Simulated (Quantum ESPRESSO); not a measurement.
Entries from a set of simulations; values are calculated unless marked as measured.

```
λ and ρ(T) of TiC (Fm-3m) from pw.x, ph.x and EPW
1.0
     0.00000    2.13146    2.13146
     2.13146    0.00000    2.13146
     2.13146    2.13146    0.00000
Ti C
1 1
Direct
  0.00000 0.00000 0.00000
  0.50000 0.50000 0.50000
# method: DFT LDA, scalar-relativistic, plane waves, PseudoDojo 0.4.1 norm-conserving pseudopotentials
# program: Quantum ESPRESSO 7.5
# settings of one run: cutoff 1142.9 eV, cold occupations, smearing width 0.2721 eV, n Wannier 10, projections Ti: s;d, C: s;p, frozen window top 2.5 eV over the Fermi level, coarse k mesh 9×9×9, 3×3×3 q-mesh, 9×9×9 k-mesh, fine q mesh 19×19×19, fine mesh 38×38×38, delta width 0 eV; 0 is adaptive, window 0.32 eV, temperatures (150, 200, 273, 300, 400, 500) K
# cost: 15 runs, 54 min in all on 8 MPI ranks of Arm Neoverse V1, shared host (the runs of this entry)
# notes: The last refinement of the mesh moved the resistivity by 13 %, so it is not converged, and no rank of the meshes against a measured value means much. Between 150 and 500 K the resistivity rises by a factor of 3.32, against 3.33 for a straight line through the origin; phonon scattering should fall faster than that line on cooling, so the temperature dependence is not converged. The q mesh of ph.x (3×3×3), the k mesh and smearing of the ground state (9×9×9) and EPW’s coarse k mesh (9×9×9) were not varied. Only scattering by harmonic phonons counts; impurities, grain boundaries and thermal expansion are left out, and μ* is typed.
# Wannier functions, band error: 10 functions; 4 meV r.m.s.
# coupling constant λ, fine k 26×26×26, q 13×13×13, width 0.05 eV, window 0.3 eV: 0.247
# ħω_log: 52.7 meV
# Tc at μ* = 0.13, Allen–Dynes: under 1 mK
# resistivity at 300 K, 20×20×20: 17.3 μΩ cm
# resistivity at 300 K, 26×26×26: 19.0 μΩ cm
# resistivity at 300 K, 32×32×32: 16.4 μΩ cm
# resistivity at 300 K, 38×38×38: 18.5 μΩ cm
```

[The logs of pw.x and epw.x are selected lines.]

[Logs are printed without paths, hosts, clocks, repeated set-up lines and the standing remarks that a program may print on its own settings, such as how far it seeks lower states.]

[Hosts, paths, dates, database ids (printed as entryN), source tags and the programs' standing remarks are cut or masked in the printed files.]
